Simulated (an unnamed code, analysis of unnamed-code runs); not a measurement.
# Li9S3N (Pm-3m), nudged elastic band: H transfer from N to S (q = +1)

Aim: the barrier of one jump in Li9S3N (Pm-3m) at charge +1: H transfer from N to S. The model is a cell of 104 host atoms with 1 H put in; H is the atom that moves.

Main program and level: unnamed code; plane-wave PAW DFT, PBEsol; nudged elastic band between two relaxed defect structures at fixed charge in a uniform background.

This is a report of a sequence of runs, with most program output left out.

## Step 1: Set-up

The cell holds 105 atoms: 72 Li, 24 S, 8 N and 1 H. Cell: a = 10.909 Å, b = 10.909 Å, c = 10.909 Å, α = 90.0°, β = 90.0°, γ = 90.0°. It derives from Li9S3N (space group Pm-3m). Nearest the centre at fractional (0.386, 0.500, 0.614): H105 at 0.73 Å, Li19 at 1.19 Å, Li44 at 1.19 Å, N104 at 1.76 Å, S51 at 2.09 Å, Li3 at 2.70 Å, Li27 at 2.70 Å, Li69 at 2.70 Å. The cell carries charge +1.

The cell's shortest repeat is 10.9 Å.

## Step 2: Relaxation of the start point, charge +1

A barrier is counted from a minimum, so both ends are relaxed first. Small random displacements break the symmetry of the ideal sites, so that the defect can distort if it gains by it. The charge of +1 is set by the electron count, and a uniform background keeps the cell neutral.

Input file qp1.start/input.yaml:

```yaml
crystal:
  lattice:
    - [10.90945599, 0.0, 0.0]
    - [0.0, 10.90945599, 0.0]
    - [0.0, 0.0, 10.90945599]
  atoms:
    - { symbol: Li, position: [0.39151863, 0.10848137, 0.39151863] }
    - { symbol: Li, position: [0.10848137, 0.10848137, 0.10848137] }
    - { symbol: Li, position: [0.39151863, 0.39151863, 0.39151863] }
    - { symbol: Li, position: [0.10848137, 0.39151863, 0.10848137] }
    - { symbol: Li, position: [0.39151863, 0.10848137, 0.10848137] }
    - { symbol: Li, position: [0.39151863, 0.39151863, 0.10848137] }
    - { symbol: Li, position: [0.25, 0.25, 0.25] }
    - { symbol: Li, position: [0.10848137, 0.39151863, 0.39151863] }
    - { symbol: Li, position: [0.10848137, 0.10848137, 0.39151863] }
    - { symbol: S, position: [0.25, 0.25, 0.0] }
    - { symbol: S, position: [0.0, 0.25, 0.25] }
    - { symbol: S, position: [0.25, 0.0, 0.25] }
    - { symbol: "N", position: [0.0, 0.0, 0.0] }
    - { symbol: Li, position: [0.39151863, 0.10848137, 0.89151863] }
    - { symbol: Li, position: [0.10848137, 0.10848137, 0.60848137] }
    - { symbol: Li, position: [0.39151863, 0.39151863, 0.89151863] }
    - { symbol: Li, position: [0.10848137, 0.39151863, 0.60848137] }
    - { symbol: Li, position: [0.39151863, 0.10848137, 0.60848137] }
    - { symbol: Li, position: [0.39151863, 0.39151863, 0.60848137] }
    - { symbol: Li, position: [0.25, 0.25, 0.75] }
    - { symbol: Li, position: [0.10848137, 0.39151863, 0.89151863] }
    - { symbol: Li, position: [0.10848137, 0.10848137, 0.89151863] }
    - { symbol: S, position: [0.25, 0.25, 0.5] }
    - { symbol: S, position: [0.0, 0.25, 0.75] }
    - { symbol: S, position: [0.25, 0.0, 0.75] }
    - { symbol: "N", position: [0.0, 0.0, 0.5] }
    - { symbol: Li, position: [0.39151863, 0.60848137, 0.39151863] }
    - { symbol: Li, position: [0.10848137, 0.60848137, 0.10848137] }
    - { symbol: Li, position: [0.39151863, 0.89151863, 0.39151863] }
    - { symbol: Li, position: [0.10848137, 0.89151863, 0.10848137] }
    - { symbol: Li, position: [0.39151863, 0.60848137, 0.10848137] }
    - { symbol: Li, position: [0.39151863, 0.89151863, 0.10848137] }
    - { symbol: Li, position: [0.25, 0.75, 0.25] }
    - { symbol: Li, position: [0.10848137, 0.89151863, 0.39151863] }
    - { symbol: Li, position: [0.10848137, 0.60848137, 0.39151863] }
    - { symbol: S, position: [0.25, 0.75, 0.0] }
    - { symbol: S, position: [0.0, 0.75, 0.25] }
    - { symbol: S, position: [0.25, 0.5, 0.25] }
    - { symbol: "N", position: [0.0, 0.5, 0.0] }
    - { symbol: Li, position: [0.39151863, 0.60848137, 0.89151863] }
    - { symbol: Li, position: [0.10848137, 0.60848137, 0.60848137] }
    - { symbol: Li, position: [0.39151863, 0.89151863, 0.89151863] }
    - { symbol: Li, position: [0.10848137, 0.89151863, 0.60848137] }
    - { symbol: Li, position: [0.39151863, 0.60848137, 0.60848137] }
    - { symbol: Li, position: [0.39151863, 0.89151863, 0.60848137] }
    - { symbol: Li, position: [0.25, 0.75, 0.75] }
    - { symbol: Li, position: [0.10848137, 0.89151863, 0.89151863] }
    - { symbol: Li, position: [0.10848137, 0.60848137, 0.89151863] }
    - { symbol: S, position: [0.25, 0.75, 0.5] }
    - { symbol: S, position: [0.0, 0.75, 0.75] }
    - { symbol: S, position: [0.25, 0.5, 0.75] }
    - { symbol: "N", position: [0.0, 0.5, 0.5] }
    - { symbol: Li, position: [0.89151863, 0.10848137, 0.39151863] }
    - { symbol: Li, position: [0.60848137, 0.10848137, 0.10848137] }
    - { symbol: Li, position: [0.89151863, 0.39151863, 0.39151863] }
    - { symbol: Li, position: [0.60848137, 0.39151863, 0.10848137] }
    - { symbol: Li, position: [0.89151863, 0.10848137, 0.10848137] }
    - { symbol: Li, position: [0.89151863, 0.39151863, 0.10848137] }
    - { symbol: Li, position: [0.75, 0.25, 0.25] }
    - { symbol: Li, position: [0.60848137, 0.39151863, 0.39151863] }
    - { symbol: Li, position: [0.60848137, 0.10848137, 0.39151863] }
    - { symbol: S, position: [0.75, 0.25, 0.0] }
    - { symbol: S, position: [0.5, 0.25, 0.25] }
    - { symbol: S, position: [0.75, 0.0, 0.25] }
    - { symbol: "N", position: [0.5, 0.0, 0.0] }
    - { symbol: Li, position: [0.89151863, 0.10848137, 0.89151863] }
    - { symbol: Li, position: [0.60848137, 0.10848137, 0.60848137] }
    - { symbol: Li, position: [0.89151863, 0.39151863, 0.89151863] }
    - { symbol: Li, position: [0.60848137, 0.39151863, 0.60848137] }
    - { symbol: Li, position: [0.89151863, 0.10848137, 0.60848137] }
    - { symbol: Li, position: [0.89151863, 0.39151863, 0.60848137] }
    - { symbol: Li, position: [0.75, 0.25, 0.75] }
    - { symbol: Li, position: [0.60848137, 0.39151863, 0.89151863] }
    - { symbol: Li, position: [0.60848137, 0.10848137, 0.89151863] }
    - { symbol: S, position: [0.75, 0.25, 0.5] }
    - { symbol: S, position: [0.5, 0.25, 0.75] }
    - { symbol: S, position: [0.75, 0.0, 0.75] }
    - { symbol: "N", position: [0.5, 0.0, 0.5] }
    - { symbol: Li, position: [0.89151863, 0.60848137, 0.39151863] }
    - { symbol: Li, position: [0.60848137, 0.60848137, 0.10848137] }
    - { symbol: Li, position: [0.89151863, 0.89151863, 0.39151863] }
    - { symbol: Li, position: [0.60848137, 0.89151863, 0.10848137] }
    - { symbol: Li, position: [0.89151863, 0.60848137, 0.10848137] }
    - { symbol: Li, position: [0.89151863, 0.89151863, 0.10848137] }
    - { symbol: Li, position: [0.75, 0.75, 0.25] }
    - { symbol: Li, position: [0.60848137, 0.89151863, 0.39151863] }
    - { symbol: Li, position: [0.60848137, 0.60848137, 0.39151863] }
    - { symbol: S, position: [0.75, 0.75, 0.0] }
    - { symbol: S, position: [0.5, 0.75, 0.25] }
    - { symbol: S, position: [0.75, 0.5, 0.25] }
    - { symbol: "N", position: [0.5, 0.5, 0.0] }
    - { symbol: Li, position: [0.89151863, 0.60848137, 0.89151863] }
    - { symbol: Li, position: [0.60848137, 0.60848137, 0.60848137] }
    - { symbol: Li, position: [0.89151863, 0.89151863, 0.89151863] }
    - { symbol: Li, position: [0.60848137, 0.89151863, 0.60848137] }
    - { symbol: Li, position: [0.89151863, 0.60848137, 0.60848137] }
    - { symbol: Li, position: [0.89151863, 0.89151863, 0.60848137] }
    - { symbol: Li, position: [0.75, 0.75, 0.75] }
    - { symbol: Li, position: [0.60848137, 0.89151863, 0.89151863] }
    - { symbol: Li, position: [0.60848137, 0.60848137, 0.89151863] }
    - { symbol: S, position: [0.75, 0.75, 0.5] }
    - { symbol: S, position: [0.5, 0.75, 0.75] }
    - { symbol: S, position: [0.75, 0.5, 0.75] }
    - { symbol: "N", position: [0.5, 0.5, 0.5] }
    - { symbol: H, position: [0.433252, 0.5, 0.566748] }
total_charge: 1
basis:
  ecutwfc: 420
  xc_grid: 2
hamiltonian:
  xc: pbesol
kpoints:
  mp_grid: { grid: [1, 1, 1], shift: [0.25, 0.25, 0.25] }
scf:
  occupations: { method: fixed }
  max_iter: 120
output:
  forces: true
relax:
  f_tol: 0.02
  max_steps: 70
  random_displacement: { amplitude: 0.03, seed: 7335 }
```

The run is started by

```console
$ dft run input.yaml --threads 32 --pin off --max-ram 84787MiB --backend cuda --events-out ev --progress --plain --runs-dir out --max-vram 78GiB
```

It took 7.1 s on 1 × NVIDIA GB200 with 32 threads of Arm Neoverse V2, shared host; peak memory 1.3 GiB.

The steps of the relaxation:

```
step  energy less that of the first step (eV)  largest force component (eV/Å)
   1                                   0.0000                          2.9564
   3                                  -1.4527                          1.7356
   5                                  -1.6350                          0.2067
   7                                  -1.7125                          1.1477
   9                                  -1.7420                          0.0497
  11                                  -1.7448                          0.0027
```

Relaxation step 9 was tried and not accepted.

The atoms that moved most (Å, from the sites as typed, ahead of the random displacement, the mean shift of all atoms taken out):

```
atom      dx      dy     dz  length
H105   0.723   0.003  0.306   0.785
Li44  -0.157   0.146  0.038   0.218
Li19  -0.154  -0.147  0.040   0.217
Li93   0.143   0.149  0.042   0.211
Li69   0.138  -0.149  0.038   0.207
Li46  -0.076   0.070  0.066   0.123
Li20  -0.076  -0.070  0.066   0.122
Li98   0.064   0.071  0.068   0.117
```

Neighbours of H105 at the end:

```
atom  distance (Å)
N104         1.043
Li93         1.891
Li44         1.892
Li69         1.892
Li19         1.894
Li87         2.840
Li27         2.842
Li60         2.843
 Li3         2.846
```

This step gave:

```yaml
free_energy: -39013.0214 eV
r_m_s_move_of_the_farther_half_of_the_atoms: 0.01334 Å
largest_move_from_the_ideal_geometry_of_this_structure_a_common_shift_of_the_far_atoms_taken_out: 0.7924 Å
```

The relaxation gained 1.745 eV and ended with a largest force component of 0.0027 eV/Å.

## Step 3: Relaxation of the end point, charge +1

The end point is relaxed in the same cell and settings, so that the two energies compare. Atoms more than 3.2 Å from the middle of the hop start where the first relaxation left them, the nearer ones on or close to their ideal places, with small random displacements.

Input file qp1.end/input.yaml:

```yaml
crystal:
  lattice:
    - [10.90945599, 0.0, 0.0]
    - [0.0, 10.90945599, 0.0]
    - [0.0, 0.0, 10.90945599]
  atoms:
    - { symbol: Li, position: [0.39143671, 0.10801976, 0.39114472] }
    - { symbol: Li, position: [0.10798213, 0.10810286, 0.10889178] }
    - { symbol: Li, position: [0.39151863, 0.39151863, 0.39151863] }
    - { symbol: Li, position: [0.10814314, 0.39130915, 0.10850544] }
    - { symbol: Li, position: [0.39113691, 0.10828565, 0.10847745] }
    - { symbol: Li, position: [0.39144433, 0.39151779, 0.10812898] }
    - { symbol: Li, position: [0.24737296, 0.24751466, 0.24761096] }
    - { symbol: Li, position: [0.10787586, 0.39153435, 0.39117755] }
    - { symbol: Li, position: [0.10766994, 0.10785093, 0.39053077] }
    - { symbol: S, position: [0.24981139, 0.24995261, -0.00038076] }
    - { symbol: S, position: [-0.0001748, 0.2501814, 0.24965877] }
    - { symbol: S, position: [0.25003509, -2.131e-05, 0.24965656] }
    - { symbol: "N", position: [-0.00014625, 5.45e-06, 0.00093622] }
    - { symbol: Li, position: [0.39154501, 0.10829167, 0.89213105] }
    - { symbol: Li, position: [0.10775285, 0.10786247, 0.60789399] }
    - { symbol: Li, position: [0.39119971, 0.39141566, 0.8914032] }
    - { symbol: Li, position: [0.10746952, 0.39099092, 0.6083675] }
    - { symbol: Li, position: [0.39080467, 0.10760055, 0.60833568] }
    - { symbol: Li, position: [0.39151863, 0.39151863, 0.60848137] }
    - { symbol: Li, position: [0.24348902, 0.24362677, 0.75650742] }
    - { symbol: Li, position: [0.10815747, 0.39164901, 0.8921588] }
    - { symbol: Li, position: [0.10733163, 0.10752214, 0.89317005] }
    - { symbol: S, position: [0.24843464, 0.24857571, 0.49864678] }
    - { symbol: S, position: [-0.00014146, 0.24949785, 0.75057289] }
    - { symbol: S, position: [0.24935328, -5.55e-06, 0.75057571] }
    - { symbol: "N", position: [-0.00015683, -9.16e-06, 0.49951065] }
    - { symbol: Li, position: [0.39151863, 0.60848137, 0.39151863] }
    - { symbol: Li, position: [0.10825394, 0.60852738, 0.10855493] }
    - { symbol: Li, position: [0.39132679, 0.89209373, 0.39107149] }
    - { symbol: Li, position: [0.1078822, 0.89172297, 0.10883356] }
    - { symbol: Li, position: [0.39120008, 0.60844429, 0.10790201] }
    - { symbol: Li, position: [0.391412, 0.89166861, 0.10873028] }
    - { symbol: Li, position: [0.24740536, 0.75239891, 0.24763536] }
    - { symbol: Li, position: [0.10792431, 0.89214646, 0.39075476] }
    - { symbol: Li, position: [0.10764843, 0.60844823, 0.39094875] }
    - { symbol: S, position: [0.24983621, 0.75001056, -0.00041856] }
    - { symbol: S, position: [-0.0001589, 0.74980393, 0.24966649] }
    - { symbol: S, position: [0.25137909, 0.50001237, 0.25147566] }
    - { symbol: "N", position: [-0.00014346, 0.49999553, 0.00010727] }
    - { symbol: Li, position: [0.39133399, 0.60869484, 0.89146818] }
    - { symbol: Li, position: [0.10759076, 0.60882261, 0.60848108] }
    - { symbol: Li, position: [0.39145298, 0.89187937, 0.89207127] }
    - { symbol: Li, position: [0.10765462, 0.89195422, 0.6078247] }
    - { symbol: Li, position: [0.39151863, 0.60848137, 0.60848137] }
    - { symbol: Li, position: [0.39110325, 0.89233848, 0.60858975] }
    - { symbol: Li, position: [0.24354519, 0.75643318, 0.75655342] }
    - { symbol: Li, position: [0.10761639, 0.89248935, 0.89344691] }
    - { symbol: Li, position: [0.10792749, 0.60831549, 0.89188082] }
    - { symbol: S, position: [0.24847391, 0.7513808, 0.49871203] }
    - { symbol: S, position: [-0.00013026, 0.75051109, 0.75059444] }
    - { symbol: S, position: [0.25, 0.5, 0.75] }
    - { symbol: "N", position: [-0.00015106, 0.50000015, 0.49999726] }
    - { symbol: Li, position: [0.89199946, 0.10807072, 0.39074884] }
    - { symbol: Li, position: [0.60844191, 0.10834879, 0.10853608] }
    - { symbol: Li, position: [0.89191535, 0.39152597, 0.39106095] }
    - { symbol: Li, position: [0.60827071, 0.39137251, 0.10793971] }
    - { symbol: Li, position: [0.89156059, 0.108047, 0.10880073] }
    - { symbol: Li, position: [0.89156927, 0.39149563, 0.10871362] }
    - { symbol: Li, position: [0.75225195, 0.2475484, 0.24761446] }
    - { symbol: Li, position: [0.61327466, 0.3868089, 0.38979617] }
    - { symbol: Li, position: [0.60824574, 0.10782779, 0.39094366] }
    - { symbol: S, position: [0.74986244, 0.24998777, -0.00042311] }
    - { symbol: S, position: [0.49987465, 0.25152216, 0.25147793] }
    - { symbol: S, position: [0.74965776, -6.65e-06, 0.24967033] }
    - { symbol: "N", position: [0.49985256, 2.99e-06, 0.00010795] }
    - { symbol: Li, position: [0.89234444, 0.10776267, 0.89341958] }
    - { symbol: Li, position: [0.60872889, 0.10769597, 0.60847535] }
    - { symbol: Li, position: [0.89169886, 0.3916407, 0.89205077] }
    - { symbol: Li, position: [0.60848137, 0.39151863, 0.60848137] }
    - { symbol: Li, position: [0.89180657, 0.10781191, 0.60781118] }
    - { symbol: Li, position: [0.89223284, 0.3911991, 0.60859049] }
    - { symbol: Li, position: [0.75626321, 0.24371377, 0.75651185] }
    - { symbol: Li, position: [0.60857271, 0.39145952, 0.89150019] }
    - { symbol: Li, position: [0.60812433, 0.1081111, 0.89186793] }
    - { symbol: S, position: [0.75123254, 0.24861996, 0.49873486] }
    - { symbol: S, position: [0.49977481, 0.25090931, 0.74821577] }
    - { symbol: S, position: [0.75036579, 1.231e-05, 0.75059161] }
    - { symbol: "N", position: [0.49985585, -1.118e-05, 0.49999736] }
    - { symbol: Li, position: [0.89203346, 0.60863006, 0.39117334] }
    - { symbol: Li, position: [0.60840745, 0.60847951, 0.10800672] }
    - { symbol: Li, position: [0.8919008, 0.8920781, 0.39069506] }
    - { symbol: Li, position: [0.60833645, 0.89147665, 0.1084971] }
    - { symbol: Li, position: [0.89133551, 0.60851797, 0.10846555] }
    - { symbol: Li, position: [0.89181318, 0.8919384, 0.10905422] }
    - { symbol: Li, position: [0.75226093, 0.75239672, 0.24767263] }
    - { symbol: Li, position: [0.60853181, 0.89218287, 0.39120213] }
    - { symbol: Li, position: [0.6129962, 0.61320812, 0.38967738] }
    - { symbol: S, position: [0.74988962, 0.75003049, -0.00045461] }
    - { symbol: S, position: [0.49989984, 0.74845632, 0.2514707] }
    - { symbol: S, position: [0.74831301, 0.50004084, 0.25147036] }
    - { symbol: "N", position: [0.49984359, 0.49999234, -0.00050014] }
    - { symbol: Li, position: [0.89180467, 0.60850587, 0.89212075] }
    - { symbol: Li, position: [0.60848137, 0.60848137, 0.60848137] }
    - { symbol: Li, position: [0.89228439, 0.89247357, 0.89335412] }
    - { symbol: Li, position: [0.60862927, 0.89216256, 0.60840871] }
    - { symbol: Li, position: [0.89202714, 0.60882003, 0.60837622] }
    - { symbol: Li, position: [0.89207528, 0.89219665, 0.60805854] }
    - { symbol: Li, position: [0.75637068, 0.75651361, 0.75666844] }
    - { symbol: Li, position: [0.60839925, 0.89194686, 0.89215262] }
    - { symbol: Li, position: [0.60833681, 0.60855766, 0.89128271] }
    - { symbol: S, position: [0.75123672, 0.75138204, 0.49876889] }
    - { symbol: S, position: [0.49981344, 0.74904785, 0.74823337] }
    - { symbol: S, position: [0.7489039, 0.49996594, 0.74822768] }
    - { symbol: "N", position: [0.5, 0.5, 0.5] }
    - { symbol: H, position: [0.338133, 0.5, 0.661867] }
total_charge: 1
basis:
  ecutwfc: 420
  xc_grid: 2
hamiltonian:
  xc: pbesol
kpoints:
  mp_grid: { grid: [1, 1, 1], shift: [0.25, 0.25, 0.25] }
scf:
  occupations: { method: fixed }
  max_iter: 120
output:
  forces: true
relax:
  f_tol: 0.02
  max_steps: 70
  random_displacement: { amplitude: 0.01, seed: 7335 }
```

Run time: 10 s. Hardware: 1 × NVIDIA GB200 with 32 threads; peak memory 1.4 GiB; 55 s of CPU time.

Step by step:

```
step  energy less that of the first step (eV)  largest force component (eV/Å)
   1                                   0.0000                          2.1951
   3                                  -1.0724                          0.6667
   5                                  -1.1531                          0.0182
   7                                  -1.1536                          0.0182
   9                                  -1.1538                          0.0077
  11                                  -1.1607                          0.2761
  13                                  -1.1971                          0.2847
  15                                  -1.2614                          0.3145
  17                                  -1.2693                          0.0207
  18                                  -1.2696                          0.0045
```

The atoms that moved most (Å, from the sites as typed, ahead of the random displacement):

```
atom      dx      dy      dz  length
H105   0.393   0.034   0.979   1.055
Li44   0.044   0.102  -0.157   0.192
Li40   0.055   0.111   0.147   0.192
Li19   0.041  -0.094  -0.146   0.178
Li16   0.046  -0.098   0.136   0.175
Li17  -0.026  -0.067  -0.109   0.131
Li41  -0.025   0.063  -0.104   0.124
Li98  -0.062  -0.065  -0.081   0.121
```

Neighbours of H105 at the end:

```
atom  distance (Å)
 S51         1.388
Li40         2.110
Li16         2.133
Li44         2.139
Li19         2.165
S102         2.971
 N91         3.034
 S76         3.034
N104         3.081
```

Read from the output:

```yaml
free_energy: -39010.9425 eV
r_m_s_move_of_the_farther_half_of_the_atoms: 0.01874 Å
largest_move_from_the_ideal_geometry_of_this_structure_a_common_shift_of_the_far_atoms_taken_out: 1.063 Å
```

The relaxation gained 1.270 eV and ended with a largest force component of 0.0045 eV/Å. The end lies 2.079 eV above the start.

(Part 1 of 2 ends here.)

[Logs are printed without paths, hosts, clocks, repeated set-up lines and the standing remarks that a program may print on its own settings, such as how far it seeks lower states.]

[Hosts, paths, dates, database ids (printed as entryN), source tags and the programs' standing remarks are cut or masked in the printed files.]
